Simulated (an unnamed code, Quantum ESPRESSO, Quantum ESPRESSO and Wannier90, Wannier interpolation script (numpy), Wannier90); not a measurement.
# Sb: spin Hall conductivity from Wannier functions

Aim: the intrinsic spin Hall conductivity of Sb and its change with filling.

Calculated with Quantum ESPRESSO and Wannier90; PBE, plane waves, spinors with spin–orbit coupling; Wannier interpolation.

## (1) Set-up

It takes space group Pm-3m (No. 221, cubic). The conventional cell has a = 3.160 Å, b = 3.160 Å, c = 3.160 Å, α = 90.00°, β = 90.00°, γ = 90.00°. Nearest to Sb lie 6 Sb at 3.16 Å.

As a file:

```cif
data_structure
_symmetry_space_group_name_H-M 'P 1'
_symmetry_Int_Tables_number 1
_cell_length_a 3.1600
_cell_length_b 3.1600
_cell_length_c 3.1600
_cell_angle_alpha 90.000
_cell_angle_beta 90.000
_cell_angle_gamma 90.000
_cell_volume 31.55
loop_
_atom_site_label
_atom_site_type_symbol
_atom_site_fract_x
_atom_site_fract_y
_atom_site_fract_z
_atom_site_occupancy
Sb1 Sb 0.00000 0.00000 0.00000 1
```

The cell is taken from the Crystallography Open Database. This is not the structure that the element takes at ambient conditions.

## (2) The state with spin–orbit coupling

Without spin–orbit coupling the spin Hall conductivity of a non-magnetic crystal vanishes, so the run uses two-component states. It also sets the energy scale for the windows of the Wannier step.

Contents of scf.in:

```
&control
  calculation = 'scf', prefix = 'w', outdir = './tmp', pseudo_dir = './pseudo'
/
&system
  ibrav = 0, nat = 1, ntyp = 1
  ecutwfc = 68
  occupations = 'smearing', smearing = 'fd', degauss = 0.003675
  nbnd = 21
  noncolin = .true., lspinorb = .true.
/
&electrons
  conv_thr = 1e-09, mixing_beta = 0.4, mixing_mode = 'plain', electron_maxstep = 100
/
CELL_PARAMETERS angstrom
 3.16000000 0.00000000 0.00000000
 0.00000000 3.16000000 0.00000000
 0.00000000 0.00000000 3.16000000
ATOMIC_SPECIES
 Sb 1.0 Sb.upf
ATOMIC_POSITIONS crystal
 Sb 0.00000000 0.00000000 0.00000000
K_POINTS automatic
 7 7 7 0 0 0
```

Started as:

```sh
$ OMP_NUM_THREADS=1 mpirun -n 2 pw.x -nk 2 -in scf.in > scf.out
```

What it wrote:

```text
[excerpt: banner, timings and solver notes left out]
Program PWSCF v.7.5 starts
     bravais-lattice index     =            0
     lattice parameter (alat)  =       5.9715  a.u.
     unit-cell volume          =     212.9403 (a.u.)^3
     number of atoms/cell      =            1
     number of atomic types    =            1
     number of electrons       =        15.00
     number of Kohn-Sham states=           21
     kinetic-energy cutoff     =      68.0000  Ry
     charge density cutoff     =     272.0000  Ry
     scf convergence threshold =      1.0E-09
     mixing beta               =       0.4000
     number of iterations used =            8  plain     mixing
     Exchange-correlation= PBE
                           (   1   4   3   4   0   0   0)
     Non magnetic calculation with spin-orbit
     celldm(1)=   5.971535  celldm(2)=   0.000000  celldm(3)=   0.000000
     celldm(4)=   0.000000  celldm(5)=   0.000000  celldm(6)=   0.000000
     crystal axes: (cart. coord. in units of alat)
               a(1) = (   1.000000   0.000000   0.000000 )
               a(2) = (   0.000000   1.000000   0.000000 )
               a(3) = (   0.000000   0.000000   1.000000 )
     reciprocal axes: (cart. coord. in units 2 pi/alat)
               b(1) = (  1.000000  0.000000  0.000000 )
               b(2) = (  0.000000  1.000000  0.000000 )
               b(3) = (  0.000000  0.000000  1.000000 )
     PseudoPot. # 1 for Sb read from file:
     ./pseudo/Sb.upf
     Pseudo is Norm-conserving + core correction, Zval = 15.0
     Generated using ONCVPSP code by D. R. Hamann
     atomic species   valence    mass     pseudopotential
     Sb               15.00     1.00000     Sb( 1.00)
     48 Sym. Ops., with inversion, found
   Cartesian axes
     site n.     atom                  positions (alat units)
         1        Sb     tau(   1) = (   0.0000000   0.0000000   0.0000000  )
     number of k points=    20  Fermi-Dirac smearing, width (Ry)=  0.0037
                       cart. coord. in units 2pi/alat
        k(    1) = (   0.0000000   0.0000000   0.0000000), wk =   0.0029155
        k(    2) = (   0.0000000   0.0000000   0.1428571), wk =   0.0174927
        k(    3) = (   0.0000000   0.0000000   0.2857143), wk =   0.0174927
        k(    4) = (   0.0000000   0.0000000   0.4285714), wk =   0.0174927
        k(    5) = (   0.0000000   0.1428571   0.1428571), wk =   0.0349854
        k(    6) = (   0.0000000   0.1428571   0.2857143), wk =   0.0699708
        k(    7) = (   0.0000000   0.1428571   0.4285714), wk =   0.0699708
        k(    8) = (   0.0000000   0.2857143   0.2857143), wk =   0.0349854
[... cut ...]
   -18.8998 -18.8998   0.9852   0.9852   5.9444   5.9444   9.0781   9.0781
    13.0624  13.0624  14.7804  14.7804  18.6698
          k = 0.1429 0.4286 0.4286 (  2030 PWs)   bands (ev):
   -20.1807 -20.1807 -20.1581 -20.1581 -18.9500 -18.9500 -18.9419 -18.9419
   -18.8833 -18.8833   2.0045   2.0045   6.5419   6.5419   6.9738   6.9738
    12.8151  12.8151  13.8919  13.8919  19.5690
          k = 0.2857 0.2857 0.2857 (  2028 PWs)   bands (ev):
   -20.1715 -20.1715 -20.1709 -20.1709 -18.9416 -18.9416 -18.9237 -18.9237
   -18.9223 -18.9223   0.7907   0.7907   8.4551   8.4551   8.9655   8.9655
     9.5292   9.5292  16.9740  16.9740  17.9326
          k = 0.2857 0.2857 0.4286 (  2019 PWs)   bands (ev):
   -20.1725 -20.1725 -20.1627 -20.1627 -18.9511 -18.9511 -18.9226 -18.9226
   -18.8983 -18.8983   1.7877   1.7877   6.6370   6.6370   9.4449   9.4449
    10.2472  10.2472  15.1670  15.1670  16.0541
          k = 0.2857 0.4286 0.4286 (  2011 PWs)   bands (ev):
   -20.1689 -20.1689 -20.1596 -20.1596 -18.9598 -18.9598 -18.9115 -18.9115
   -18.8850 -18.8850   2.8253   2.8253   7.1979   7.1979   7.6765   7.6765
    10.7078  10.7078  13.6037  13.6037  16.6253
          k = 0.4286 0.4286 0.4286 (  2010 PWs)   bands (ev):
   -20.1617 -20.1617 -20.1611 -20.1611 -18.9688 -18.9688 -18.8862 -18.8862
   -18.8859 -18.8859   3.9227   3.9227   7.7198   7.7198   8.3443   8.3443
     8.6076   8.6076  14.4622  14.4623  14.9382
     the Fermi energy is     9.3912 ev
!    total energy              =    -181.84291562 Ry
     estimated scf accuracy    <          3.8E-11 Ry
     smearing contrib. (-TS)   =      -0.00034526 Ry
     internal energy E=F+TS    =    -181.84257037 Ry
     The total energy is F=E-TS. E is the sum of the following terms:
     one-electron contribution =     -74.14475829 Ry
     hartree contribution      =      44.62056825 Ry
     xc contribution           =     -45.41253776 Ry
     ewald contribution        =    -106.90584257 Ry
     convergence has been achieved in   7 iterations
     XML data file, charge density, pseudopotentials, collected wavefunctions
     Called by init_run:
     Called by electrons:
     Called by c_bands:
     Called by *egterg:
     Called by h_psi:
                                        0.00s GPU  (     334 calls)
     General routines
     Parallel routines
=------------------------------------------------------------------------------=
   JOB DONE.
=------------------------------------------------------------------------------=
=------------------------------------------------------------------------------=
   JOB DONE.
=------------------------------------------------------------------------------=
```

Run time: 6.2 s. Hardware: 2 MPI ranks of Arm Neoverse V2, shared host.

This step gave:

```
Fermi energy : 9.391 eV
```

The run, held to time reversal, converged; its Fermi energy lies at 9.39 eV on this program's zero.

## (3) Reference path

A path that lies mostly off the mesh serves as the test of the interpolation.

Contents of bands.in:

```
&control
  calculation = 'bands', prefix = 'w', outdir = './tmp', pseudo_dir = './pseudo', verbosity = 'low'
/
&system
  ibrav = 0, nat = 1, ntyp = 1
  ecutwfc = 68
  occupations = 'smearing', smearing = 'fd', degauss = 0.003675
  nbnd = 21
  noncolin = .true., lspinorb = .true.
/
&electrons
  conv_thr = 1e-09, mixing_beta = 0.4, mixing_mode = 'plain', electron_maxstep = 100, diago_full_acc = .true.
/
CELL_PARAMETERS angstrom
 3.16000000 0.00000000 0.00000000
 0.00000000 3.16000000 0.00000000
 0.00000000 0.00000000 3.16000000
ATOMIC_SPECIES
 Sb 1.0 Sb.upf
ATOMIC_POSITIONS crystal
 Sb 0.00000000 0.00000000 0.00000000
K_POINTS crystal_b
6
 0.00000000 0.00000000 0.00000000 10
 0.00000000 0.50000000 0.00000000 10
 0.50000000 0.50000000 0.00000000 10
 0.00000000 0.00000000 0.00000000 10
 0.50000000 0.50000000 0.50000000 10
 0.00000000 0.50000000 0.00000000 10
```

Started as:

```sh
$ OMP_NUM_THREADS=1 mpirun -n 2 pw.x -nk 2 -in bands.in > bands.out
```

What it wrote:

```text
[excerpt: banner, timings and solver notes left out]
[banner, memory and clock lines left out]
     bravais-lattice index     =            0
     lattice parameter (alat)  =       5.9715  a.u.
     unit-cell volume          =     212.9403 (a.u.)^3
     number of atoms/cell      =            1
     number of atomic types    =            1
     number of electrons       =        15.00
     number of Kohn-Sham states=           21
     kinetic-energy cutoff     =      68.0000  Ry
     charge density cutoff     =     272.0000  Ry
     Exchange-correlation= PBE
[...]
-20.1985 -20.1985 -20.1645 -20.1645 -18.9816 -18.9816 -18.9169 -18.9169
   -18.9157 -18.9157  -0.0970  -0.0970   4.4161   4.4161  13.7657  13.7657
    14.4822  14.4822  19.2361  19.2361  19.4335
          k = 0.0000 0.5000 0.0000 (  2040 PWs)   bands (ev):
   -20.2002 -20.2002 -20.1652 -20.1652 -18.9841 -18.9841 -18.9173 -18.9173
   -18.9160 -18.9160  -0.1659  -0.1659   4.3507   4.3507  14.1199  14.1199
    14.8849  14.8849  18.8529  18.8529  20.1401
     XML data file, pseudopotentials, collected wavefunctions
                                        0.00s GPU  (    1120 calls)
                                        0.00s GPU  (    1120 calls)
```

The job ended after 14 s (2 MPI ranks).

## (4) Non-self-consistent run

This interface needs every point of a uniform mesh, without symmetry, and many empty states for the outer window.

Contents of nscf.in:

```
&control
  calculation = 'nscf', prefix = 'w', outdir = './tmp', pseudo_dir = './pseudo', verbosity = 'low'
/
&system
  ibrav = 0, nat = 1, ntyp = 1
  ecutwfc = 68
  occupations = 'smearing', smearing = 'fd', degauss = 0.003675
  nbnd = 24
  noncolin = .true., lspinorb = .true.
  nosym = .true., noinv = .true.
/
&electrons
  conv_thr = 1e-09, mixing_beta = 0.4, mixing_mode = 'plain', electron_maxstep = 100, diago_full_acc = .true.
/
CELL_PARAMETERS angstrom
 3.16000000 0.00000000 0.00000000
 0.00000000 3.16000000 0.00000000
 0.00000000 0.00000000 3.16000000
ATOMIC_SPECIES
 Sb 1.0 Sb.upf
ATOMIC_POSITIONS crystal
 Sb 0.00000000 0.00000000 0.00000000
K_POINTS crystal
64
 0.0000000000 0.0000000000 0.0000000000 0.01562500
 0.0000000000 0.0000000000 0.2500000000 0.01562500
 0.0000000000 0.0000000000 0.5000000000 0.01562500
 ... (the rest of the uniform mesh)
```

Started as:

```sh
$ OMP_NUM_THREADS=1 mpirun -n 2 pw.x -nk 2 -in nscf.in > nscf.out
```

What it wrote:

```text
[excerpt: banner, timings and solver notes left out]
[banner, memory and clock lines left out]
     bravais-lattice index     =            0
     lattice parameter (alat)  =       5.9715  a.u.
     unit-cell volume          =     212.9403 (a.u.)^3
     number of atoms/cell      =            1
     number of atomic types    =            1
     number of electrons       =        15.00
     number of Kohn-Sham states=           24
     kinetic-energy cutoff     =      68.0000  Ry
     charge density cutoff     =     272.0000  Ry
[...]
10.9758  10.9758  15.2673  15.2673  16.2251  16.2251  20.2338  20.2338
          k = 0.7500 0.7500 0.7500 (  2022 PWs)   bands (ev):
   -20.1750 -20.1750 -20.1744 -20.1744 -18.9346 -18.9346 -18.9331 -18.9331
   -18.9324 -18.9324   0.0789   0.0789   8.7929   8.7929   9.3022   9.3022
     9.8079   9.8079  18.0776  18.0776  19.0451  19.0451  19.0857  19.0857
     the Fermi energy is     9.6409 ev
     (compare with:     9.3912 eV, computed in scf)
     XML data file, pseudopotentials, collected wavefunctions
                                        0.00s GPU  (    1705 calls)
                                        0.00s GPU  (    1705 calls)
```

Run time: 22 s. Hardware: 2 MPI ranks; 43 s of CPU time.

## (5) Overlaps, projections and spin matrices

Overlaps between neighbouring points give spreads and the position operator; the spin matrices serve the spin current.

Contents of pw2wan.in:

```
&inputpp
  outdir = './tmp', prefix = 'w', seedname = 'w'
  write_mmn = .true., write_amn = .true., write_spn = .true., spn_formatted = .true.
/
```

Started as:

```sh
$ OMP_NUM_THREADS=1 mpirun -n 2 pw2wannier90.x -in pw2wan.in > pw2wannier90.out
```

What it wrote:

```text
[excerpt: banner, timings and solver notes left out]
[banner, memory and clock lines left out]
     Reading nscf_save data
     ./tmp/w.save/
     IMPORTANT: XC functional enforced from input :
     Exchange-correlation= PBE
                           (   1   4   3   4   0   0   0)
     Any further DFT definition will be discarded
     Please, verify this is what you really want
     Reading collected, re-writing distributed wavefunctions
      Spin CASE ( non-collinear )
  Wannier mode is: standalone
  -----------------
  *** Reading nnkp
  -----------------
[...]
0.000000    0.000000    0.000000  1  1  1    1.000000
[... cut ...]
  *** Compute  A projections
  Number of local k points =       64
  AMN calculated
  ---------------
  *** Compute  M
  ---------------
  Number of local k points =       64
  MMN calculated
  ------------------
  *** Compute  Spin
  ------------------
  Number of local k points =       64
  SPIN calculated
  *** Orbital terms are not computed
  *** SHC terms are not computed
  ----------------
  *** Write bands
  ----------------
  *** Plot info is not printed
  *** Parity info is not printed
  ------------
  *** Stop pp
  ------------
     Internal routines:
     Internal routines:
```

Elapsed: 5.8 s, on 2 MPI ranks.

## (6) Wannier90

The subspace is chosen for smoothness across the zone with the frozen states kept; with no localisation steps the functions are the projections of the trial orbitals on that subspace.

Contents of w.win:

```
num_wann = 8
num_bands = 14
exclude_bands = 1-10
dis_win_max = 14.52
dis_froz_max = 8.2
dis_num_iter = 100
dis_conv_tol = 1e-7
dis_mix_ratio = 0.8
num_iter = 0
conv_tol = 1e-6
conv_window = 4
num_print_cycles = 50
guiding_centres = true
spinors = true
spn_formatted = true
write_u_matrices = true
begin projections
f=0.000000,0.000000,0.000000:s;p
end projections
begin unit_cell_cart
ang
 3.16000000 0.00000000 0.00000000
 0.00000000 3.16000000 0.00000000
 0.00000000 0.00000000 3.16000000
end unit_cell_cart
begin atoms_frac
Sb 0.00000000 0.00000000 0.00000000
end atoms_frac
mp_grid = 4 4 4
begin kpoints
 0.0000000000 0.0000000000 0.0000000000
 0.0000000000 0.0000000000 0.2500000000
 0.0000000000 0.0000000000 0.5000000000
 ... (the rest of the uniform mesh)
end kpoints
```

Started as:

```sh
$ OMP_NUM_THREADS=1 mpirun -n 2 wannier90.x w > wannier90.out
```

What it wrote:

```text
[excerpt: banners, tables of k-points and intermediate centres left out]
                                    SYSTEM
                                    ------
                              Lattice Vectors (Ang)
                    a_1     3.160000   0.000000   0.000000
                    a_2     0.000000   3.160000   0.000000
                    a_3     0.000000   0.000000   3.160000
                   Unit Cell Volume:      31.55450  (Ang^3)
                        Reciprocal-Space Vectors (Ang^-1)
                    b_1     1.988350   0.000000   0.000000
                    b_2     0.000000   1.988350   0.000000
                    b_3     0.000000   0.000000   1.988350
 *----------------------------------------------------------------------------*
 |   Site       Fractional Coordinate          Cartesian Coordinate (Ang)     |
 +----------------------------------------------------------------------------+
 | sb   1   0.00000   0.00000   0.00000   |    0.00000   0.00000   0.00000    |
 *----------------------------------------------------------------------------*
                                ------------
                                K-POINT GRID
                                ------------
[... cut ...]
 *---------------------------------- K-MESH ----------------------------------*
 +----------------------------------------------------------------------------+
 |                    Distance to Nearest-Neighbour Shells                    |
 |                    ------------------------------------                    |
 |          Shell             Distance (Ang^-1)          Multiplicity         |
 |          -----             -----------------          ------------         |
 +----------------------------------------------------------------------------+
 | The b-vectors are chosen automatically                                     |
 | The following shells are used:                       1                     |
 +----------------------------------------------------------------------------+
 |                        Shell   # Nearest-Neighbours                        |
 |                        -----   --------------------                        |
 |                          1               6                                 |
 +----------------------------------------------------------------------------+
 | Completeness relation is fully satisfied [Eq. (B1), PRB 56, 12847 (1997)]  |
 +----------------------------------------------------------------------------+
 |                  b_k Vectors (Ang^-1) and Weights (Ang^2)                  |
 |                  ----------------------------------------                  |
 |            No.         b_k(x)      b_k(y)      b_k(z)        w_b           |
 |            ---        --------------------------------     --------        |
 +----------------------------------------------------------------------------+
 |                           b_k Directions (Ang^-1)                          |
 |                           -----------------------                          |
 |            No.           x           y           z                         |
 |            ---        --------------------------------                     |
 +----------------------------------------------------------------------------+
 Starting a new Wannier90 calculation ...
 Reading overlaps from w.mmn
 Reading projections from w.amn
 *------------------------------- DISENTANGLE --------------------------------*
 +----------------------------------------------------------------------------+
 |                              Energy  Windows                               |
 |                              ---------------                               |
 |                   Outer:   -2.39630  to   14.52000  (eV)                   |
 |                   Inner:   -2.39630  to    8.20000  (eV)                   |
 +----------------------------------------------------------------------------+
 Error at k-point    3 ndimwin  6 num_wann  8
 Exiting.......
 dis_windows: Energy window contains fewer states than number of target WFs
 (rank: 0)
```

The input was rejected at the start.

## (7) Summary of results

| Item | Value |
| --- | --- |
| Hall conductivities | none obtained |

In words: No Hall value is taken from this chain: it ended before the sums over the zone.

[Logs and program files are shortened in this print: banners, set-up blocks, solver, clock and traceback lines can be left out without a mark of their own.]

[Logs are printed without paths, hosts, clocks, repeated set-up lines and the standing remarks that a program may print on its own settings, such as how far it seeks lower states.]

[Hosts, paths, dates, database ids (printed as entryN), source tags and the programs' standing remarks are cut or masked in the printed files.]

[Where a cell is said to come from a database of computed structures, the database is the Materials Project.]

[Lattice constants of own cells that a recipe calls measured were typed without a cited source.]
